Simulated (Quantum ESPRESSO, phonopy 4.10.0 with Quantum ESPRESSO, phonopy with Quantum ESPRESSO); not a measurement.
# CaO (Lime): two roads to the force constants, part 2 of 2

Wanted: force constants of CaO (Lime) by two methods.

Quantum ESPRESSO 7.5; DFT LDA, scalar-relativistic, plane waves, PseudoDojo norm-conserving pseudopotentials.

So far. Step 9 (Zone-centre analysis): The rule moves no optical mode by more than 0.1 cm⁻¹. Step 12 (Modes along a direction of q (1 0 0)): The field moves one mode, from 291 to 571 cm⁻¹; the others stay. The relaxed cell has a = 4.704 Å (conventional setting).

### 16. From forces to phonons

Forces over shifts give the constants, and symmetry fills in the rest; only wavevectors that fit the supercell are exact.

This step: DFT LDA, scalar-relativistic, plane waves, PseudoDojo norm-conserving pseudopotentials (phonopy 4.10.0 with Quantum ESPRESSO 7.5).

Contents of phonons.py:

```python
import numpy as np
from ase.io import read
from phonopy import Phonopy
from phonopy.structure.atoms import PhonopyAtoms

cell = PhonopyAtoms(symbols=['Ca', 'O'],
                    cell=[[-2.35206194, 0.0, 2.35206194], [0.0, 2.35206194, 2.35206194], [-2.35206194, 2.35206194, 0.0]],
                    scaled_positions=[[0.0, 0.0, 0.0], [0.5, 0.5, 0.5]])
ph = Phonopy(cell, supercell_matrix=np.diag([2, 2, 2]), primitive_matrix=np.eye(3))
ph.generate_displacements(distance=0.03)
n = len(ph.supercells_with_displacements)
print('displaced supercells:', n, 'of', len(ph.supercell), 'atoms')
forces = np.array([read(f'disp-{i + 1:03d}.out', format='espresso-out').get_forces() for i in range(n)])
ph.forces = forces - forces.mean(axis=1, keepdims=True)
ph.produce_force_constants()
ph.symmetrize_force_constants()
ph.run_mesh([2, 2, 2], is_gamma_center=True)
for q, w, f in zip(ph.mesh.qpoints, ph.mesh.weights, ph.mesh.frequencies):
    print('q', np.round(q, 4), 'weight', w, 'THz', np.round(f, 3))
ph.run_mesh([15, 15, 15], is_gamma_center=True)
ph.run_thermal_properties(temperatures=[100, 300, 600, 900], cutoff_frequency=0.05)
for t, F, S, C in zip(*ph.thermal_properties.thermal_properties):
    print(f'T {t:.0f} K  F {F:.3f} kJ/mol  S {S:.3f} J/K/mol  Cv {C:.3f} J/K/mol')
```

On the command line:

```bash
$ python phonons.py
```

This step gave:

| Property | Result |
| --- | --- |
| mean frequency | 300.6 cm⁻¹ |
| Debye temperature (second moment) | 586 K |
| logarithmic mean frequency | 284.6 cm⁻¹ |
| lowest frequency on the path | 0 cm⁻¹ |
| highest optical zone-centre mode (no LO-TO term) | 291.1 cm⁻¹ |
| lowest optical zone-centre mode | 291.1 cm⁻¹ |
| lowest mode on the q mesh (acoustic ones at the zone centre apart) | 189.8 cm⁻¹ |
| zero-point energy per atom | 55.9 meV |
| vibrational entropy at 300 K | 19.40 J/(mol atoms K) |

No LO-TO term; unit eigenvectors of the mass-weighted matrix. The modes at Γ (shares of kinetic energy by element, %):

| mode | frequency (cm⁻¹) | symmetry | Ca % | O % |
| --- | --- | --- | --- | --- |
| 1 | 0.0 | T1u | 71 | 29 |
| 2 | 0.0 | T1u | 71 | 29 |
| 3 | 0.0 | T1u | 71 | 29 |
| 4 | 291.1 | T1u | 29 | 71 |
| 5 | 291.1 | T1u | 29 | 71 |
| 6 | 291.1 | T1u | 29 | 71 |

Frequencies (cm⁻¹) at each irreducible wavevector; negative means imaginary. Frequencies by wavevector:

| q (fractions) | star | mode 1 | mode 2 | mode 3 | mode 4 | mode 5 | mode 6 |
| --- | --- | --- | --- | --- | --- | --- | --- |
| 0 0 0 | 1 | 0 | 0 | 0 | 291.1 | 291.1 | 291.1 |
| -0.5 0 0 | 4 | 189.8 | 189.8 | 324.8 | 324.8 | 383.9 | 487.5 |
| -0.5 -0.5 0 | 3 | 205.3 | 205.3 | 312.1 | 314.8 | 314.8 | 393.5 |

Phonopy, LO-TO term from ph.x's tensors. The phonon branches at the labelled points (cm⁻¹):

| point | branch 1 | branch 2 | branch 3 | branch 4 | branch 5 | branch 6 |
| --- | --- | --- | --- | --- | --- | --- |
| Γ | 0 | 0 | 0 | 291 | 291 | 571 |
| halfway | 162 | 162 | 239 | 319 | 319 | 499 |
| X | 205 | 205 | 312 | 315 | 315 | 394 |
| halfway | 204 | 231 | 310 | 315 | 328 | 389 |
| U | 201 | 281 | 299 | 314 | 363 | 378 |
| jump to K | 201 | 281 | 299 | 314 | 363 | 378 |
| halfway | 157 | 191 | 263 | 298 | 335 | 516 |
| Γ | 0 | 0 | 0 | 291 | 291 | 571 |
| halfway | 142 | 142 | 244 | 305 | 305 | 544 |
| L | 190 | 190 | 325 | 325 | 384 | 488 |
| halfway | 200 | 236 | 320 | 339 | 351 | 435 |
| W | 242 | 279 | 279 | 332 | 360 | 360 |
| halfway | 224 | 232 | 306 | 323 | 330 | 384 |
| X | 205 | 205 | 312 | 315 | 315 | 394 |

The phonon density of states has structure finer than the step of the table below, so its rows give means over 25 cm⁻¹, whole bins alone (the curve runs from -10 to 598 cm⁻¹). Peaks (cm⁻¹: height): Ca 196.3: 0.0306, 303.3: 0.0209; O 318.6: 0.0612.

Phonopy on the run's constants, 21x21x21 mesh, Gaussian sigma 4.3 cm-1. The phonon density of states by wavenumber; means over each step; values in 1/cm⁻¹/cell:

| wavenumber (cm⁻¹) | Ca | O |
| --- | --- | --- |
| 25 | 6.5e-5 | 2.4e-5 |
| 50 | 2.8e-4 | 1.0e-4 |
| 75 | 6.0e-4 | 2.0e-4 |
| 100 | 0.00126 | 3.8e-4 |
| 125 | 0.00256 | 6.3e-4 |
| 150 | 0.00501 | 8.9e-4 |
| 175 | 0.0132 | 0.00125 |
| 200 | 0.0269 | 0.00206 |
| 225 | 0.0143 | 0.00122 |
| 250 | 0.00986 | 9.1e-4 |
| 275 | 0.00723 | 0.00111 |
| 300 | 0.0154 | 0.0175 |
| 325 | 0.0126 | 0.0416 |
| 350 | 0.00420 | 0.0153 |
| 375 | 0.00168 | 0.00504 |
| 400 | 2.9e-4 | 0.00617 |
| 425 | 4.4e-4 | 0.00540 |
| 450 | 6.3e-4 | 0.00545 |
| 475 | 8.4e-4 | 0.00551 |
| 500 | 9.6e-4 | 0.00413 |
| 525 | 9.1e-4 | 0.00290 |
| 550 | 6.7e-4 | 0.00185 |
| 575 | 1.3e-4 | 3.2e-4 |

Harmonic thermodynamic functions per atom, summed by phonopy over a mesh off the zone centre; melting is ignored. Thermodynamic functions:

| T (K) | F_vib (meV/atom) | S (J/mol-atom/K) | C_V (J/mol-atom/K) |
| --- | --- | --- | --- |
| 0 | 55.9 | 0 | 0 |
| 50 | 55.86 | 0.357 | 1.296 |
| 100 | 55.09 | 3.035 | 7.547 |
| 200 | 47.54 | 11.65 | 17.06 |
| 300 | 31.31 | 19.4 | 20.84 |
| 400 | 7.86 | 25.65 | 22.49 |
| 500 | -21.46 | 30.76 | 23.32 |
| 600 | -55.63 | 35.06 | 23.8 |
| 700 | -93.93 | 38.76 | 24.09 |
| 800 | -135.8 | 41.99 | 24.29 |
| 900 | -180.8 | 44.85 | 24.42 |
| 1000 | -228.7 | 47.43 | 24.52 |

The path and the densities of states were interpolated afterwards from the same force constants, with ph.x's ε∞ and Born charges for the LO-TO term.

### 17. The two compared: QE ph.x and QE displaced cells

Worked out from the results:

| Quantity | Value |
| --- | --- |
| root-mean-square difference | 0.14 cm⁻¹ |
| largest difference | 0.21 cm⁻¹ |
| root-mean-square difference on the path | 0.1 cm⁻¹ |
| largest difference on the path | 0.3 cm⁻¹ |

The 12 of 15 modes that differ most. Frequencies side by side:

| q (reciprocal lattice) | mode | QE ph.x (cm⁻¹) | QE displaced cells (cm⁻¹) |
| --- | --- | --- | --- |
| 0 0 0 | 4 | 290.9 | 291.1 |
| 0 0 0 | 5 | 290.9 | 291.1 |
| 0 0 0 | 6 | 290.9 | 291.1 |
| 0 0 -0.5 | 1 | 189.7 | 189.8 |
| 0 0 -0.5 | 2 | 189.7 | 189.8 |
| 0 0 -0.5 | 3 | 324.6 | 324.8 |
| 0 0 -0.5 | 4 | 324.6 | 324.8 |
| 0 0 -0.5 | 6 | 487.4 | 487.5 |
| 0 -0.5 -0.5 | 1 | 205.3 | 205.3 |
| 0 -0.5 -0.5 | 3 | 312 | 312.1 |
| 0 -0.5 -0.5 | 4 | 314.6 | 314.8 |
| 0 -0.5 -0.5 | 5 | 314.6 | 314.8 |

The two runs side by side. Further quantities:

| quantity | QE ph.x | QE displaced cells |
| --- | --- | --- |
| CPU time (s, shared host) | 1200 | 2200 |

The interpolated bands of the two lie on top of each other.

At the solved wavevectors the largest difference (acoustic modes at Γ apart) is 0.04 % of the highest mode.

### 18. Outcome

```yaml
space_group_after_relaxation: Fm-3m
volume_per_atom: 13.0 Å³
gap_on_the_k_mesh: 3.45 eV
highest_optical_zone_centre_mode_no_lo_to_term: 290.9 cm⁻¹
highest_mode_moved_by_the_lo_to_term: 571.3 cm⁻¹
mean_high_frequency_dielectric_constant: 3.87
largest_born_charge_in_size_third_of_the_trace: 2.38 e
mean_static_dielectric_constant: 14.9
q_mesh: 2×2×2
lowest_mode_on_the_q_mesh_acoustic_ones_at_the_zone_centre_apart: 189.7 cm⁻¹
zero_point_energy_per_atom: 55.9 meV
heat_capacity_at_300_k: 20.8 J/(mol atoms K)
vibrational_entropy_at_300_k: 19.4 J/(mol atoms K)
imaginary_modes_on_the_q_mesh: none
```

What this shows: QE ph.x and QE displaced cells agree to 0.21 cm⁻¹ (0.04 % of the highest mode compared) on all solved modes but the acoustic ones at Γ, without the LO-TO term. CaO (Lime) is dynamically stable on the 2×2×2 mesh; its spectrum reaches 571 cm⁻¹. At the LDA level the optical modes of CaO (Lime) at the zone centre (no LO-TO term) lie at 291 cm⁻¹. Along the directions run, the highest mode that the macroscopic field moves lies at 571 cm⁻¹. Lattice motion raises the mean dielectric constant from 3.869 to 14.92. The Born charge of Ca is 2.379 e against a formal charge of +2, somewhat above it. The Lyddane-Sachs-Teller relation holds: (ωLO/ωTO)² is 3.86 and ε₀/ε∞ is 3.86. These are harmonic frequencies at zero temperature: anharmonic shifts and linewidths and thermal expansion are left out. The q mesh stands for a supercell only 6.7 Å across, so branches between the solved wavevectors are rough.

Wall times in the study that this comes from, which may hold more runs than are used here (LDA, CaO), on shared hosts:

| program | run | atoms | k-mesh | cutoff | q-mesh | supercell | hardware | runs | wall time |
| --- | --- | --- | --- | --- | --- | --- | --- | --- | --- |
| Quantum ESPRESSO's pw.x | SCF | 2 | 6×6×6 | 84 Ry | – | – | 4 MPI ranks of Arm Neoverse V1 | 1 | 2.9 s |
| Quantum ESPRESSO's pw.x | cell relaxation | 2 | 8×8×8 | 101 Ry | – | – | 4 MPI ranks of Arm Neoverse V1 | 1 | 42 s |
| Quantum ESPRESSO's pw.x | SCF | 2 | 8×8×8 | 84 Ry | – | – | 4 MPI ranks of Arm Neoverse V1 | 1 | 9.9 s |
| Quantum ESPRESSO's ph.x | phonons by linear response | 2 | 8×8×8 | 84 Ry | 2×2×2 | – | 4 MPI ranks of Arm Neoverse V1 | 1 | 5 min |
| Quantum ESPRESSO's q2r.x | real-space force constants | 2 | 8×8×8 | 84 Ry | 2×2×2 | – | 1 thread of Arm Neoverse V1 | 1 | 0.47 s |
| Quantum ESPRESSO's matdyn.x | phonon dispersion | 2 | 8×8×8 | 84 Ry | 2×2×2 | – | 1 thread of Arm Neoverse V1 | 3 | 0.48 to 0.5 s each |
| Quantum ESPRESSO's matdyn.x | phonon density of states | 2 | 8×8×8 | 84 Ry | 2×2×2 | – | 1 thread of Arm Neoverse V1 | 1 | 7.1 s |
| Quantum ESPRESSO's dynmat.x | zone-centre modes, IR and Raman | 2 | 8×8×8 | 84 Ry | – | – | 1 thread of Arm Neoverse V1 | 3 | 0.45 to 0.47 s each |
| Quantum ESPRESSO's pw.x | SCF | 16 in the unit cell | 4×4×4 | 84 Ry | – | 2×2×2 | 1 thread of Arm Neoverse V1 | 2 | 19 min each |

Each time is that of one step. Some steps read the files of earlier runs, which need not all be listed here.

[Host names and launcher messages were left out of these logs when they were recorded.]

[Logs are printed without paths, hosts, clocks, repeated set-up lines and the standing remarks that a program may print on its own settings, such as how far it seeks lower states.]

[Hosts, paths, dates, database ids (printed as entryN), source tags and the programs' standing remarks are cut or masked in the printed files.]
